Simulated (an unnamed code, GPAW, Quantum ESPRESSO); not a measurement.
# The valence band of MgTe as photoemission sees it, part 5 of 8

What would valence photoemission of MgTe look like, and what sets its shape?

unnamed code, Quantum ESPRESSO 7.5 and GPAW 26.7.0; DFT, PBE, plane-wave PAW, default files, scalar-relativistic (the session's first sound run).

So far. Step 4 (With LDA): At this level the gap is 2.32 eV on the path. Step 6 (Quantum ESPRESSO: self-consistent run): At this level the gap is 2.56 eV on the k-mesh of the self-consistent run, which can miss the band edges.

### Step 8. Projected DOS and spectra

Level of this step: DFT, PBE, plane waves, ultrasoft GBRV pseudopotentials, scalar-relativistic (Quantum ESPRESSO).

projwfc.x splits the states by atom and shell, which the spectra need, since each shell has its own cross section.

Input file projwfc.in:

```
&projwfc
  prefix = 'pes'
  outdir = './tmp'
  filpdos = 'pes'
  ngauss = 0
  degauss = 0.00735
  DeltaE = 0.05
  Emin = -24.27
  Emax = 15.73
/
```

On the command line:

```console
$ OMP_NUM_THREADS=1 mpirun -n 2 projwfc.x -nk 2 -in projwfc.in > projwfc.out
```

The log of the run:

```text
[banner, memory and clock lines left out]
Program PROJWFC v.7.5 starts

          URL

     ./tmp/pes.save/

     IMPORTANT: XC functional enforced from input :
     Exchange-correlation= PBE
                           (   1   4   3   4   0   0   0)
     Any further DFT definition will be discarded
     Please, verify this is what you really want

     G-vector sticks info

     Gaussian broadening (read from input): ngauss,degauss=   0    0.007350

     Calling projwave ....

  Problem Sizes
  natomwfc =           18
  nbnd     =           28
  nkstot   =           76
  npwx     =         3761
  nkb      =           64

     Atomic states used for projection
     (read from pseudopotential files):

     state #   1: atom   1 (Te ), wfc  1 (l=0 m= 1)
     state #   2: atom   1 (Te ), wfc  2 (l=1 m= 1)
     state #   3: atom   1 (Te ), wfc  2 (l=1 m= 2)
     state #   4: atom   1 (Te ), wfc  2 (l=1 m= 3)
     state #   5: atom   2 (Te ), wfc  1 (l=0 m= 1)
     state #   6: atom   2 (Te ), wfc  2 (l=1 m= 1)
     state #   7: atom   2 (Te ), wfc  2 (l=1 m= 2)
     state #   8: atom   2 (Te ), wfc  2 (l=1 m= 3)
     state #   9: atom   3 (Mg ), wfc  1 (l=0 m= 1)
     state #  10: atom   3 (Mg ), wfc  2 (l=1 m= 1)
     state #  11: atom   3 (Mg ), wfc  2 (l=1 m= 2)
     state #  12: atom   3 (Mg ), wfc  2 (l=1 m= 3)
     state #  13: atom   3 (Mg ), wfc  3 (l=0 m= 1)
     state #  14: atom   4 (Mg ), wfc  1 (l=0 m= 1)
     state #  15: atom   4 (Mg ), wfc  2 (l=1 m= 1)
     state #  16: atom   4 (Mg ), wfc  2 (l=1 m= 2)
     state #  17: atom   4 (Mg ), wfc  2 (l=1 m= 3)
     state #  18: atom   4 (Mg ), wfc  3 (l=0 m= 1)

 k =   0.0000000000  0.0000000000  0.0000000000
==== e(   1) =   -71.83585 eV ====
     psi = 0.499*[#   9]+0.499*[#  14]
    |psi|^2 = 1.000
==== e(   2) =   -71.83584 eV ====
     psi = 0.498*[#   9]+0.498*[#  14]+0.002*[#   2]+0.002*[#   6]
    |psi|^2 = 1.000
==== e(   3) =   -38.60939 eV ====
     psi = 0.499*[#  10]+0.499*[#  15]
    |psi|^2 = 1.000
==== e(   4) =   -38.60884 eV ====
     psi = 0.500*[#  10]+0.500*[#  15]
    |psi|^2 = 1.000
==== e(   5) =   -38.60455 eV ====
     psi = 0.250*[#  11]+0.250*[#  12]+0.250*[#  16]+0.250*[#  17]
    |psi|^2 = 1.000
==== e(   6) =   -38.60455 eV ====
     psi = 0.250*[#  11]+0.250*[#  12]+0.250*[#  16]+0.250*[#  17]
    |psi|^2 = 1.000
==== e(   7) =   -38.60446 eV ====
     psi = 0.250*[#  11]+0.250*[#  12]+0.250*[#  16]+0.250*[#  17]
    |psi|^2 = 1.000
==== e(   8) =   -38.60446 eV ====
     psi = 0.250*[#  11]+0.250*[#  12]+0.250*[#  16]+0.250*[#  17]
    |psi|^2 = 1.000
==== e(   9) =    -7.14342 eV ====
     psi = 0.344*[#   1]+0.344*[#   5]+0.154*[#  13]+0.154*[#  18]
    |psi|^2 = 0.999
==== e(  10) =    -6.48775 eV ====
     psi = 0.448*[#   1]+0.448*[#   5]+0.050*[#  13]+0.050*[#  18]
    |psi|^2 = 0.997
==== e(  11) =    -0.09581 eV ====
     psi = 0.407*[#   2]+0.407*[#   6]+0.083*[#  13]+0.083*[#  18]+0.005*[#   1]
          +0.005*[#   5]+0.001*[#   9]+0.001*[#  14]
    |psi|^2 = 0.990
==== e(  12) =     2.65679 eV ====
     psi = 0.242*[#   3]+0.242*[#   4]+0.242*[#   7]+0.242*[#   8]
    |psi|^2 = 0.969
==== e(  13) =     2.65679 eV ====
     psi = 0.242*[#   3]+0.242*[#   4]+0.242*[#   7]+0.242*[#   8]
    |psi|^2 = 0.969
==== e(  14) =     3.15969 eV ====
     psi = 0.246*[#   3]+0.246*[#   4]+0.246*[#   7]+0.246*[#   8]
    |psi|^2 = 0.985
==== e(  15) =     3.15969 eV ====
     psi = 0.246*[#   3]+0.246*[#   4]+0.246*[#   7]+0.246*[#   8]
    |psi|^2 = 0.985
==== e(  16) =     3.31310 eV ====
     psi = 0.491*[#   2]+0.491*[#   6]
    |psi|^2 = 0.982
[...]
psi = 0.343*[#  13]+0.343*[#  18]+0.151*[#   1]+0.151*[#   5]
[...]
psi = 0.304*[#  13]+0.304*[#  18]+0.064*[#   2]+0.064*[#   6]+0.040*[#   1]
          +0.040*[#   5]
[...]
psi = 0.005*[#   2]+0.005*[#   6]
[...]
psi = 0.005*[#   3]+0.005*[#   4]+0.005*[#   7]+0.005*[#   8]
[...]
psi = 0.005*[#   3]+0.005*[#   4]+0.005*[#   7]+0.005*[#   8]
[...]
psi = 0.044*[#  13]+0.044*[#  18]+0.015*[#   2]+0.015*[#   6]+0.004*[#   1]
          +0.004*[#   5]
[...]
k =   0.0000000000  0.0000000000  0.1027739882
[...]
psi = 0.499*[#   9]+0.499*[#  14]
[...]
psi = 0.498*[#   9]+0.498*[#  14]+0.002*[#   2]+0.002*[#   6]
[...]
psi = 0.499*[#  10]+0.499*[#  15]
[...]
psi = 0.500*[#  10]+0.500*[#  15]
[...]
psi = 0.250*[#  11]+0.250*[#  12]+0.250*[#  16]+0.250*[#  17]
[...]
psi = 0.438*[#   1]+0.438*[#   5]+0.059*[#  13]+0.059*[#  18]+0.002*[#   2]
          +0.002*[#   6]
[...]
psi = 0.404*[#   2]+0.404*[#   6]+0.079*[#  13]+0.079*[#  18]+0.010*[#   1]
          +0.010*[#   5]+0.001*[#   9]+0.001*[#  14]
[...]
psi = 0.442*[#   2]+0.442*[#   6]+0.029*[#  13]+0.029*[#  18]+0.019*[#   1]
          +0.019*[#   5]
[...]
psi = 0.318*[#  13]+0.318*[#  18]+0.128*[#   1]+0.128*[#   5]+0.043*[#   2]
          +0.043*[#   6]
[...]
psi = 0.290*[#  13]+0.290*[#  18]+0.062*[#   2]+0.062*[#   6]+0.043*[#   1]
          +0.043*[#   5]
[...]
psi = 0.051*[#  13]+0.051*[#  18]+0.018*[#   2]+0.018*[#   6]+0.005*[#   1]
          +0.005*[#   5]
[...]
k =   0.0000000000  0.0000000000  0.2055479764
[...]
psi = 0.499*[#   9]+0.499*[#  14]
[...]
psi = 0.500*[#  10]+0.500*[#  15]
[...]
psi = 0.500*[#  10]+0.500*[#  15]
[...]
psi = 0.363*[#   1]+0.363*[#   5]+0.134*[#  13]+0.134*[#  18]+0.002*[#   2]
          +0.002*[#   6]
[...]
psi = 0.413*[#   1]+0.413*[#   5]+0.083*[#  13]+0.083*[#  18]+0.003*[#   2]
          +0.003*[#   6]
[...]
psi = 0.398*[#   2]+0.398*[#   6]+0.071*[#  13]+0.071*[#  18]+0.023*[#   1]
          +0.023*[#   5]
[...]
psi = 0.403*[#   2]+0.403*[#   6]+0.052*[#  13]+0.052*[#  18]+0.033*[#   1]
          +0.033*[#   5]
[...]
psi = 0.259*[#  13]+0.259*[#  18]+0.057*[#   2]+0.057*[#   6]+0.050*[#   1]
          +0.050*[#   5]
[...]
psi = 0.284*[#  13]+0.284*[#  18]+0.093*[#   1]+0.093*[#   5]+0.062*[#   2]
          +0.062*[#   6]
[...]
psi = 0.026*[#   2]+0.026*[#   6]+0.026*[#  13]+0.026*[#  18]+0.006*[#   1]
          +0.006*[#   5]
[...]
+0.015*[#   6]+0.010*[#  13]+0.010*[#  18]+0.002*[#   1]+0.002*[#   5]

[...]
+0.072*[#   6]+0.001*[#  13]+0.001*[#  18]
[...]
+0.043*[#   5]+0.010*[#   3]+0.010*[#   4]+0.010*[#   7]+0.010*[#   8]

[...]
+0.055*[#   6]+0.009*[#   3]+0.009*[#   4]+0.009*[#   7]+0.009*[#   8]

[...]
+0.003*[#   4]+0.003*[#   7]+0.003*[#   8]
[...]
+0.003*[#   4]+0.003*[#   7]+0.003*[#   8]+0.002*[#   1]+0.002*[#   5]

[...]
+0.009*[#   5]+0.001*[#   3]+0.001*[#   4]+0.001*[#   7]+0.001*[#   8]

[...]
k =   0.0000000000  0.0962250449 -0.3083219645
[...]
k =   0.0000000000  0.1924500897  0.0000000000
[...]
+0.036*[#   4]+0.036*[#   7]+0.036*[#   8]
[...]
k =   0.0000000000  0.1924500897  0.1027739882
[...]
+0.002*[#   4]+0.002*[#   7]+0.002*[#   8]
[...]
k =   0.0000000000  0.1924500897  0.2055479764
[...]
+0.121*[#   8]+0.001*[#  13]+0.001*[#  18]
[...]
k =   0.0000000000  0.1924500897 -0.3083219645
[...]
+0.125*[#   6]+0.006*[#  13]+0.006*[#  18]
[...]
+0.125*[#   6]+0.006*[#  13]+0.006*[#  18]
[...]
k =   0.0000000000  0.2886751346  0.0000000000
[...]
+0.001*[#   4]+0.001*[#   7]+0.001*[#   8]
[...]
+0.001*[#   8]+0.001*[#  13]+0.001*[#  18]
[...]
+0.001*[#   4]+0.001*[#   7]+0.001*[#   8]
[...]
k =   0.0000000000  0.2886751346  0.1027739882
[...]
k =   0.0000000000  0.2886751346  0.2055479764
[...]
k =   0.0000000000  0.2886751346 -0.3083219645
[...]
+0.001*[#   9]+0.001*[#  14]
[...]
+0.001*[#   9]+0.001*[#  14]
[...]
+0.001*[#   9]+0.001*[#  14]
[...]
+0.001*[#   9]+0.001*[#  14]
[...]
+0.001*[#   9]+0.001*[#  14]
[...]
+0.001*[#   9]+0.001*[#  14]
[...]
k =   0.0000000000  0.4811252243  0.0000000000
[...]
+0.001*[#   9]+0.001*[#  14]
[...]
+0.001*[#   9]+0.001*[#  14]
[...]
k =   0.0000000000  0.4811252243  0.1027739882
[...]
+0.001*[#   9]+0.001*[#  14]
[...]
+0.001*[#   9]+0.001*[#  14]
[...]
k =   0.0000000000  0.4811252243  0.2055479764
[...]
+0.001*[#   9]+0.001*[#  14]
[...]
+0.001*[#   9]+0.001*[#  14]
[...]
k =   0.0000000000  0.4811252243 -0.3083219645
[...]
[... cut ...]
[...]
+0.001*[#   9]+0.001*[#  14]
[...]
k =   0.1666666667  0.4811252243  0.0000000000
[...]
psi = 0.500*[#  10]+0.500*[#  15]
[...]
psi = 0.496*[#   1]+0.496*[#   5]
[...]
+0.001*[#   9]+0.001*[#  14]
[...]
+0.001*[#   9]+0.001*[#  14]
[...]
+0.001*[#   9]+0.001*[#  14]
[...]
k =   0.1666666667  0.4811252243  0.1027739882
[...]
psi = 0.499*[#  10]+0.499*[#  15]
[...]
psi = 0.499*[#  10]+0.499*[#  15]
[...]
+0.001*[#   9]+0.001*[#  14]
[...]
+0.001*[#   9]+0.001*[#  14]
[...]
+0.039*[#   8]+0.005*[#  13]+0.005*[#  18]
[...]
+0.008*[#   8]+0.006*[#   2]+0.006*[#   6]
[...]
+0.002*[#   8]+0.001*[#   2]+0.001*[#   6]
[...]
+0.003*[#   8]+0.003*[#   2]+0.003*[#   6]
[...]
+0.003*[#   8]
[...]
k =   0.1666666667  0.4811252243  0.2055479764
[...]
+0.001*[#   8]
[...]
+0.001*[#   8]
[...]
psi = 0.499*[#  10]+0.499*[#  15]
[...]
psi = 0.499*[#  10]+0.499*[#  15]
[...]
psi = 0.460*[#   1]+0.460*[#   5]+0.036*[#  13]+0.036*[#  18]
[...]
psi = 0.486*[#   1]+0.486*[#   5]+0.010*[#  13]+0.010*[#  18]
[...]
+0.001*[#   9]+0.001*[#  14]
[...]
+0.001*[#   9]+0.001*[#  14]
[...]
+0.058*[#   6]+0.013*[#  13]+0.013*[#  18]
[...]
+0.087*[#   6]+0.006*[#  13]+0.006*[#  18]
[...]
+0.058*[#   8]
[...]
+0.022*[#   4]+0.022*[#   7]+0.022*[#   8]+0.005*[#   1]+0.005*[#   5]

[...]
+0.015*[#   8]+0.007*[#   2]+0.007*[#   6]+0.001*[#   1]+0.001*[#   5]

[...]
+0.015*[#   4]+0.015*[#   7]+0.015*[#   8]+0.004*[#   1]+0.004*[#   5]

[...]
+0.010*[#   8]+0.003*[#   1]+0.003*[#   5]+0.003*[#   2]+0.003*[#   6]

[...]
+0.010*[#   8]+0.006*[#   2]+0.006*[#   6]+0.002*[#   1]+0.002*[#   5]

[...]
+0.006*[#   8]+0.003*[#   2]+0.003*[#   6]
[...]
psi = 0.072*[#  13]+0.072*[#  18]+0.015*[#   3]+0.015*[#   4]+0.015*[#   7]
          +0.015*[#   8]+0.006*[#   2]+0.006*[#   6]+0.004*[#   1]+0.004*[#   5]

[...]
psi = 0.012*[#  13]+0.012*[#  18]+0.006*[#   2]+0.006*[#   6]+0.001*[#   3]
          +0.001*[#   4]+0.001*[#   7]+0.001*[#   8]+0.001*[#   1]+0.001*[#   5]

[...]
psi = 0.035*[#  13]+0.035*[#  18]+0.006*[#   2]+0.006*[#   6]+0.005*[#   3]
          +0.005*[#   4]+0.005*[#   7]+0.005*[#   8]
[...]
psi = 0.005*[#  13]+0.005*[#  18]+0.002*[#   3]+0.002*[#   4]+0.002*[#   7]
          +0.002*[#   8]
[...]
psi = 0.005*[#  13]+0.005*[#  18]+0.002*[#   3]+0.002*[#   4]+0.002*[#   7]
          +0.002*[#   8]
[...]
k =   0.1666666667  0.4811252243 -0.3083219645
[...]
psi = 0.497*[#   9]+0.497*[#  14]+0.001*[#   3]+0.001*[#   4]+0.001*[#   7]
          +0.001*[#   8]
[...]
psi = 0.497*[#   9]+0.497*[#  14]+0.001*[#   3]+0.001*[#   4]+0.001*[#   7]
          +0.001*[#   8]
[...]
psi = 0.499*[#  10]+0.499*[#  15]
[...]
psi = 0.499*[#  10]+0.499*[#  15]
    |psi|^2 = 1.000
==== e(   5) =   -38.60491 eV ====
     psi = 0.249*[#  11]+0.249*[#  12]+0.249*[#  16]+0.249*[#  17]
    |psi|^2 = 1.000
==== e(   6) =   -38.60491 eV ====
     psi = 0.249*[#  11]+0.249*[#  12]+0.249*[#  16]+0.249*[#  17]
    |psi|^2 = 1.000
==== e(   7) =   -38.60467 eV ====
     psi = 0.250*[#  11]+0.250*[#  12]+0.250*[#  16]+0.250*[#  17]
    |psi|^2 = 1.000
==== e(   8) =   -38.60467 eV ====
     psi = 0.250*[#  11]+0.250*[#  12]+0.250*[#  16]+0.250*[#  17]
    |psi|^2 = 1.000
==== e(   9) =    -6.38880 eV ====
     psi = 0.474*[#   1]+0.474*[#   5]+0.023*[#  13]+0.023*[#  18]
    |psi|^2 = 0.996
==== e(  10) =    -6.38880 eV ====
     psi = 0.474*[#   1]+0.474*[#   5]+0.023*[#  13]+0.023*[#  18]
    |psi|^2 = 0.996
==== e(  11) =     0.09157 eV ====
     psi = 0.140*[#   3]+0.140*[#   4]+0.140*[#   7]+0.140*[#   8]+0.128*[#  13]
          +0.128*[#  18]+0.080*[#   2]+0.080*[#   6]+0.007*[#   1]+0.007*[#   5]
          +0.001*[#   9]+0.001*[#  14]
    |psi|^2 = 0.993
==== e(  12) =     0.09157 eV ====
     psi = 0.140*
```

This step gave:

- gap from the DOS mesh: 2.556 eV
- share of occupied states in no projected shell: 0.0188 of the occupied states in the window

(Part 5 of 8 ends here.)

[Logs are printed without paths, hosts, clocks, repeated set-up lines and the standing remarks that a program may print on its own settings, such as how far it seeks lower states.]

[Hosts, paths, dates, database ids (printed as entryN), source tags and the programs' standing remarks are cut or masked in the printed files.]

[Maps of the electrostatic potential energy from the unnamed code leave out the sawtooth potential of an applied field or a dipole correction, so their vacuum need not be flat; work functions include it.]

[Peak lists hold at most the 14 tallest peaks of each spectrum; further lines can be left out.]
